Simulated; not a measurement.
## Quasi-harmonic thermodynamics of C (Diamond, Fd-3m)

Aim: the lattice, expansion, heat capacity and bulk modulus of C (Diamond) as it warms.

What experiment has found for this phase:
- volume expansion coefficient 3.5 1e-6/K and bulk modulus 442 GPa near room temperature (given in “High-Throughput Prediction of Finite-Temperature Properties using the Quasi-Harmonic Approximation”, 2016, arXiv:1603.06924)

Program: an electronic-structure code. Level of theory: DFT LDA, scalar-relativistic, plane waves, PAW. Results are calculated unless marked as measured.

### 1. Set-up

The structure is cubic, space group Fd-3m (No. 227). Conventional cell: a = 3.567 Å, b = 3.567 Å, c = 3.567 Å, α = 90.00°, β = 90.00°, γ = 90.00°. C has 4 C at 1.54 Å nearest.

### 2. Probe on a coarse mesh

Before spending time, one coarse run tells the gap and the pressure of the starting cell.

The input, input.yaml:

```yaml
crystal:
  lattice:
    - [0.0, 1.78337, 1.78337]
    - [1.78337, 0.0, 1.78337]
    - [1.78337, 1.78337, 0.0]
  atoms:
    - { symbol: C, position: [0.0, 0.0, 0.0] }
    - { symbol: C, position: [0.25, 0.25, 0.25] }
kpoints:
  mp_grid: { grid: [8, 8, 8] }
hamiltonian:
  xc: lda
scf:
  occupations: { method: gaussian, width: 0.1 }
  lower_state_search: "off"
output:
  forces: true
  stress: true
  eigenvalues: true
```

Started as:

```console
> dft run input.yaml --threads 4 --pin off --max-ram 16384MiB --backend cpu --events-out ev --progress --plain --runs-dir out
```

Numbers of over 12 decimals in the logs are rounded to 6 here.

The program printed:

```text
Engine: dft, aarch64-unknown-linux-gnu
Pseudopotentials: kind: paw
Pseudopotential: C, paw, valence charge 4, recommended cutoff 420 eV (normal), C.paw
Functional definition: SPW92
  exchange = slater_x
  correlation = pw_c
Crystal: 2 atoms, lattice volume = 11.344 Å³
Basis set: ecut = 420 eV, 229 PW (Γ)
Bands: 8, of which v1, the nominal top of the filled ones, is band 4 counted from 1 (3 counted from 0)
Symmetry: 48 space group operations
Space group: Fd-3m (ITA 227), of the structure as read, at distance tolerance 2.2e-5 Å
k-points: 29 of 512
Non-local potential: C, projectors of the file, l = 0: 2, l = 1: 2, l = 2: 1
PAW form: soft (Blöchl's): semilocal exchange-correlation on the pseudo side does not see the compensation charge
PAW frozen core: C, regenerated for the run's functional, and the local potential with it (the file was generated under x = pbe(κ = 0.804, μ = 0.219515), c = pbe(β = 0.066725))
PAW one-centre angular grid: C, 110 points (default); XC on 64 Gauss nodes
Initial density: superposition of atomic densities (neutral atoms: chi_scale 0, normalization atom), corrected by the library's trained network
Initial wavefunctions: pseudopotential atomic-orbital guess
Functional: x = slater, c = lda
SCF iter   1: F=—  HF=-485.971071 eV  |F-HF|=—  |Δ(HF+E_count)|=         —  Δρ=7.12e-3  dr2=1.98e-3  ethr=1.77e-3  ⟨swp⟩=4.5  Hψ=1493  notcnv=0
preconditioner: auto → none  [insulator: Δε(μ)=4.100 eV  Ē_g=19.481 eV  σ=0.100 eV  W_gap=1.00  n_scr=0 (ndim 8)  ℏωp=31.2 eV  f_vac=0.000  D(μ)=0.00/eV (n_scr^D=0)  ε∞_Penn≈3.6]
SCF iter   2: F=—  HF=-485.970625 eV  |F-HF|=—  |Δ(HF+E_count)|=   4.46e-4  Δρ=3.35e-3  dr2=4.39e-4  ethr=2.48e-5  ⟨swp⟩=1.0  Hψ=467  notcnv=0
SCF iter   3: F=—  HF=-485.970504 eV  |F-HF|=—  |Δ(HF+E_count)|=   1.21e-4  Δρ=1.03e-4  dr2=1.09e-6  ethr=5.49e-6  ⟨swp⟩=1.0  Hψ=232  notcnv=0
SCF iter   4: F=—  HF=-485.970505 eV  |F-HF|=—  |Δ(HF+E_count)|=   9.21e-7  Δρ=3.02e-5  dr2=6.86e-8  ethr=1.37e-8  ⟨swp⟩=2.3  Hψ=354  notcnv=0
iter 5 did not close the SCF: its close was put off for the readings that it lacked (scf_convergence_deferred on its scf_iter line)
SCF iter   5: F=-485.970505 eV  HF=-485.970505 eV  |F-HF|=9.72e-10  |Δ(HF+E_count)|=   1.59e-8  Δρ=4.14e-6  dr2=1.54e-9  ethr=8.57e-10  ⟨swp⟩=2.3  Hψ=342  notcnv=0
SCF iter   6: F=-485.970505 eV  HF=-485.970505 eV  |F-HF|=2.39e-12  |Δ(HF+E_count)|=  6.71e-10  Δρ=6.18e-7  dr2=1.07e-11  ethr=1.92e-11  ⟨swp⟩=1.3  Hψ=749  notcnv=0
SCF 1 converged in 6 iterations: F = -485.970505 eV  dr2 = 1.07e-11
  greatest PAW one-centre occupation: 0.635 electrons in one spin orbital (limit 2), on the C atom at site 1 (counted from 0), in its partial waves of l = 0
SCF converged after 6 iterations
Free energy (F): -485.970505 eV
Harris-Foulkes:  -485.970505 eV  (|F-HF|=2.39e-12)
Internal energy: -485.970505 eV  (E = F + TS)
E sigma→0 (E₀):  -485.970505 eV
Fermi energy:    15.113865 eV
--- Per-component energies (eV) ---
  E_band       = 33.226490
  E_kinetic    = 184.441083
  E_local      = -124.338859  (includes V_loc(G=0)·N_el)
  E_nonlocal   = 55.372443
  E_hartree    = 26.560485
  E_xc         = -96.666196
  E_vxc        = -120.324698  (∫ρ·V_xc dr)
  E_paw        = -183.503783  (= ΣΔE_a)
  E_vpaw       = -15.044457  (= ΣTr[D̂ρ^β])
  E_aug_tail   = 0.000021  (compensation charges beyond the density's cutoff)
  E_ewald      = -347.961363
  E_core_change = 0.125665  (= ΣΔE_core)
  E_smearing   = -0.000000  (= −TS)
  E_closure    = 0.000000  (closes the sum)
  Σ components = -485.970505   (vs F -485.970505, Δ=0.00e0)
--- Forces (eV/Å), atoms counted from 1 ---
  atom   1  C     -0.00000000     0.00000000     0.00000000
  atom   2  C     -0.00000000    -0.00000000     0.00000000
  max |Σ_I F_I| component: 1.11e-16 eV/Å
--- Stress (GPa, compression-positive) ---
      -13.083432      -0.000000      -0.000000
        0.000000     -13.083432      -0.000000
        0.000000      -0.000000     -13.083432
  P = ⅓ Tr σ = -13.0834 GPa (-130.834 kbar)
--- Band table (eV; the first three rows and the last of 29) ---
  k-point 0: bands = ["-8.2651", "13.0625", "13.0625", "13.0625", "18.6017", "18.6017", "18.6017", "26.5600"]
  k-point 1: bands = ["-7.8334", "10.6695", "12.4102", "12.4102", "19.4551", "19.4551", "19.9006", "26.8574"]
  k-point 2: bands = ["-6.5509", "6.5226", "11.3165", "11.3165", "20.7859", "20.7859", "21.2435", "27.6114"]
  k-point 28: bands = ["1.2759", "1.2759", "4.6974", "4.6974", "23.5069", "23.5069", "25.3746", "25.3746"]
```

Elapsed: 0.8 s, on 4 threads of Arm Neoverse V1, shared host; peak memory 0.23 GiB; 1 s of CPU time.

The column dr2 measures how far the density is from self-consistency, as an energy; F and HF (Harris–Foulkes) agree once it is small.

A gap read on the k-mesh alone can miss the band edges.

This step gave:

```
pressure          : -13.08 GPa
gap on the k-mesh : 4.104 eV
volume per atom   : 5.672 Å³/atom
```

The start is under -13 GPa at this level and looks like an insulator or semiconductor on this mesh.

### 3. A loose first relaxation

The start is far from rest, so a relaxation with loose thresholds first brings it near the minimum.

input.yaml, as its differences from that of step 2:

```diff
@@ -9,3 +9,3 @@
 kpoints:
-  mp_grid: { grid: [8, 8, 8] }
+  mp_grid: { grid: [10, 10, 10] }
 hamiltonian:
@@ -19 +19,6 @@
   eigenvalues: true
+relax:
+  adjacent_minimum: "off"
+  f_tol: 0.05
+  max_steps: 80
+  cell: { stress_tol: 0.5 }
```

The program printed:

```text
[...]
Crystal: 2 atoms, lattice volume = 11.344 Å³
Basis set: ecut = 420 eV, 229 PW (Γ)
Bands: 8, of which v1, the nominal top of the filled ones, is band 4 counted from 1 (3 counted from 0)
Symmetry: 48 space group operations
[...]
k-points: 47 of 1000
[...]
SCF iter   1: F=—  HF=-485.971802 eV  |F-HF|=—  |Δ(HF+E_count)|=         —  Δρ=7.12e-3  dr2=1.99e-3  ethr=1.77e-3  ⟨swp⟩=4.6  Hψ=2425  notcnv=0
[...]
SCF iter   6: F=-485.971191 eV  HF=-485.971191 eV  |F-HF|=2.05e-12  |Δ(HF+E_count)|=  7.36e-10  Δρ=6.19e-7  dr2=1.01e-11  ethr=2.08e-11  ⟨swp⟩=1.4  Hψ=1208  notcnv=0
SCF 1 converged in 6 iterations: F = -485.971191 eV  dr2 = 1.01e-11
[...]
relax step   1: F+E_penalty+E_count = -485.97119109 eV  Δ(F+E_penalty+E_count) = +0.000e0 eV  max|allowed force component| = 2.776e-17 eV/Å  Δτ_max = 0.0000 Å  P = -13.113 GPa  Ω = 11.344 Å³  (6 SCF iters, dr2 threshold 1.00e-7 eV, accepted)
Crystal: 2 atoms, lattice volume = 11.141 Å³
[...]
iter 1 solved again at ethr=3.05e-5 eV; its pass at ethr=3.10e-3 eV (dr2=2.44e-3 eV) is discarded
[...]
SCF iter   6: F=-485.984456 eV  HF=-485.984456 eV  |F-HF|=5.68e-14  |Δ(HF+E_count)|=  3.13e-12  Δρ=7.28e-8  dr2=2.06e-13  ethr=1.00e-12  ⟨swp⟩=1.0  Hψ=951  notcnv=0
SCF 2 converged in 6 iterations: F = -485.984456 eV  dr2 = 2.06e-13
[...]
relax step   2: F+E_penalty+E_count = -485.98445577 eV  Δ(F+E_penalty+E_count) = -1.326e-2 eV  max|allowed force component| = 1.850e-16 eV/Å  Δτ_max = 0.0000 Å  P = -5.076 GPa  Ω = 11.141 Å³  energy of the carried Pulay correction = +1.679e-3 eV  (6 SCF iters, dr2 threshold 2.00e-7 eV, accepted)
Crystal: 2 atoms, lattice volume = 11.016 Å³
Basis set: ecut = 420 eV, 181 PW (Γ)
[...]
SCF iter   6: F=-485.987416 eV  HF=-485.987416 eV  |F-HF|=5.68e-14  |Δ(HF+E_count)|=  9.09e-13  Δρ=2.72e-8  dr2=3.02e-14  ethr=1.00e-12  ⟨swp⟩=1.0  Hψ=951  notcnv=0
SCF 3 converged in 6 iterations: F = -485.987416 eV  dr2 = 3.02e-14
[...]
relax step   3: F+E_penalty+E_count = -485.98741586 eV  Δ(F+E_penalty+E_count) = -2.960e-3 eV  max|allowed force component| = 1.110e-16 eV/Å  Δτ_max = 0.0000 Å  P = +0.188 GPa  Ω = 11.016 Å³  energy of the carried Pulay correction = +2.725e-3 eV  (6 SCF iters, dr2 threshold 2.00e-7 eV, accepted)
[...]
SCF iter   7: F=-485.985268 eV  HF=-485.985268 eV  |F-HF|=1.71e-13  |Δ(HF+E_count)|=    0.00e0  Δρ=2.41e-10  dr2=4.99e-18  ethr=1.00e-12  ⟨swp⟩=1.0  Hψ=940  notcnv=0
SCF 4 converged in 7 iterations: F = -485.985268 eV  dr2 = 4.99e-18
relax step   4: F+E_penalty+E_count = -485.98526827 eV  Δ(F+E_penalty+E_count) = +2.148e-3 eV  max|allowed force component| = 1.342e-16 eV/Å  Δτ_max = 0.0000 Å  P = -0.132 GPa  Ω = 11.016 Å³  stress off target by 1.32e-1 GPa  SCF on the basis re-selected at this cell (its energy is not comparable with the rows above)  (7 SCF iters)
basis re-selected at this cell: Δ(F+E_penalty+E_count) = +2.148e-3 eV, ΔP = -0.321 GPa vs the last step (what re-selecting the basis moved, of the pressure what is left beyond the Pulay correction that the steps carried, after the strain that the cell walked since its last selection, with what the two solves' SCF thresholds leave and, on support functions, any second-order correction that the steps lacked; it is no m [...]
SCF converged after 7 iterations
Free energy (F): -485.985268 eV
[...]
Internal energy: -485.985268 eV  (E = F + TS)
E sigma→0 (E₀):  -485.985268 eV
Fermi energy:    15.699569 eV
[...]
--- Stress (GPa, compression-positive) ---
       -0.132482      -0.000000      -0.000000
       -0.000000      -0.132482       0.000000
       -0.000000       0.000000      -0.132482
  P = ⅓ Tr σ = -0.1325 GPa (-1.325 kbar)
--- Band table (eV; the first three rows and the last of 47) ---
[...]
--- Relaxed structure (3 steps of the walk, 3 accepted, 1 SCFs on fresh bases) ---
  F+E_penalty+E_count = -485.98526827 eV   max|allowed force component| = 1.342e-16 eV/Å   (the final SCF, on the basis selected at the relaxed cell)
  cell:  # Å, volume = 11.0164 Å³
    - [0, 1.766050, 1.766050]
    - [1.766050, 0, 1.766050]
    - [1.766050, 1.766050, 0]
  atoms:
    - { symbol: C, position: [0, 0, 0] }
    - { symbol: C, position: [0.25, 0.25, 0.25] }
```

Run time: 0.82 s. Hardware: 4 threads; peak memory 0.24 GiB.

Relaxation path:

```
step  energy less that of the first step (eV)  largest force component (eV/Å)  pressure (GPa)  volume (Å³)
   1                                   0.0000                          0.0000          -13.11        11.34
   2                                  -0.0133                          0.0000           -5.08        11.14
   3                                  -0.0162                          0.0000            0.19        11.02
  4*                                  -0.0141                          0.0000           -0.13        11.02
```

Relaxation steps marked * repeat the geometry before them on a plane-wave basis chosen anew for their cell, so energy and pressure can jump there.

The run keeps the 48 symmetry operations that it works with, so distortions that break them were not tested.

```
conventional cell, symmetrised  before  after  change
                         a (Å)   3.567  3.532  -1.0 %
                         b (Å)   3.567  3.532  -1.0 %
                         c (Å)   3.567  3.532  -1.0 %
              volume (Å³/atom)    5.67   5.51  -2.9 %
```

Final coordinates:

```xyz
2
Lattice="0.0000 1.7660 1.7660 1.7660 0.0000 1.7660 1.7660 1.7660 0.0000" Properties=species:S:1:pos:R:3 pbc="T T T"
C     0.0000    0.0000    0.0000
C     0.8830    0.8830    0.8830
```

This step gave:

| Item | Value |
| --- | --- |
| pressure | -0.1325 GPa |
| gap on the k-mesh | 4.206 eV |
| volume per atom | 5.508 Å³/atom |

The relaxation ends with a pressure of -0.13 GPa.

### 4. Relaxation

The vibrations must be taken about the equilibrium of this functional, not about the starting cell, so the structure is relaxed.

The input, input.yaml:

```yaml
crystal:
  lattice:
    - [0.0, 1.766049586, 1.766049586]
    - [1.766049586, 0.0, 1.766049586]
    - [1.766049586, 1.766049586, 0.0]
  atoms:
    - { symbol: C, position: [0.0, 0.0, 0.0] }
    - { symbol: C, position: [0.25, 0.25, 0.25] }
kpoints:
  mp_grid: { grid: [12, 12, 12] }
hamiltonian:
  xc: lda
scf:
  occupations: { method: gaussian, width: 0.02 }
  lower_state_search: "off"
output:
  forces: true
  stress: true
  eigenvalues: true
relax:
  adjacent_minimum: "off"
  f_tol: 0.005
  max_steps: 80
  cell: { stress_tol: 0.05 }
```

The program printed:

```text
[...]
Crystal: 2 atoms, lattice volume = 11.016 Å³
Basis set: ecut = 420 eV, 181 PW (Γ)
Bands: 8, of which v1, the nominal top of the filled ones, is band 4 counted from 1 (3 counted from 0)
Symmetry: 48 space group operations
[...]
k-points: 72 of 1728
[...]
-0.000000      -0.000000      -0.006232
  P = ⅓ Tr σ = -0.0062 GPa (-0.062 kbar)
--- Band table (eV; the first three rows and the last of 72) ---
[...]
--- Relaxed structure (3 steps of the walk, 3 accepted, 1 SCFs on fresh bases) ---
[...]
cell:  # Å, volume = 11.0130 Å³
    - [0, 1.765869, 1.765869]
    - [1.765869, 0, 1.765869]
    - [1.765869, 1.765869, 0]
  atoms:
    - { symbol: C, position: [0, 0, 0] }
    - { symbol: C, position: [0.25, 0.25, 0.25] }
[key lines of the parts left out:]
SCF converged after 7 iterations
Free energy (F): -485.985221 eV
Fermi energy:    15.701645 eV
```

The job ended after 1.1 s (4 threads; peak memory 0.25 GiB).

Little changed from the start: no atom moved by 0.005 Å and no cell edge by 0.1 %.

This step gave:

```yaml
pressure: -0.006232 GPa
gap_on_the_k_mesh: 4.197 eV
volume_per_atom: 5.506 Å³/atom
```

### 5. Tight relaxation

The relaxation is repeated with tighter thresholds on force and stress, since phonons are sensitive to what is left; a change of mesh or smearing in the input moves the cell too.

input.yaml, the sections that differ from step 4:

```yaml
crystal:
  lattice:
    - [0.0, 1.7658688032, 1.7658688032]
    - [1.7658688032, 0.0, 1.7658688032]
    - [1.7658688032, 1.7658688032, 0.0]
  atoms:
    - { symbol: C, position: [0.0, 0.0, 0.0] }
    - { symbol: C, position: [0.25, 0.25, 0.25] }
scf:
  occupations: { method: fixed }
  lower_state_search: "off"
relax:
  adjacent_minimum: "off"
  f_tol: 0.001
  max_steps: 60
  cell: { stress_tol: 0.01 }
# kpoints, hamiltonian, output: as in step 4
```

The program printed:

```text
[...]
Crystal: 2 atoms, lattice volume = 11.013 Å³
Basis set: ecut = 420 eV, 181 PW (Γ)
Bands: 8, of which v1, the nominal top of the filled ones, is band 4 counted from 1 (3 counted from 0)
Symmetry: 48 space group operations
[...]
k-points: 72 of 1728
[...]
P = ⅓ Tr σ = -0.0062 GPa (-0.062 kbar)
--- Band table (eV; the first three rows and the last of 72) ---
[...]
--- Relaxed structure (1 steps of the walk, 1 accepted, 1 SCFs on fresh bases) ---
[...]
cell:  # Å, volume = 11.0130 Å³
    - [0.0, 1.7658688032, 1.7658688032]
    - [1.7658688032, 0.0, 1.7658688032]
    - [1.7658688032, 1.7658688032, 0.0]
  atoms:
    - { symbol: C, position: [0.0, 0.0, 0.0] }
    - { symbol: C, position: [0.25, 0.25, 0.25] }
[key lines of the parts left out:]
SCF converged after 3 iterations
Free energy (F): -485.985221 eV
Fermi energy:    13.602936 eV
```

It took 0.56 s on 4 threads; peak memory 0.25 GiB; 1.5 s of CPU time.

Little changed from the start: no atom moved by 0.005 Å and no cell edge by 0.1 %.

Numbers from this step:

```
pressure : -0.006239 GPa
```

The residual pressure is -0.0062 GPa, small enough for phonons.

[end of part 1 of 4]

[Logs are printed without paths, hosts, clocks, repeated set-up lines and the standing remarks that a program may print on its own settings, such as how far it seeks lower states.]

[Hosts, paths, dates, database ids (printed as entryN), source tags and the programs' standing remarks are cut or masked in the printed files.]

[A step with changed settings may run another functional than the one named; its input shows which.]
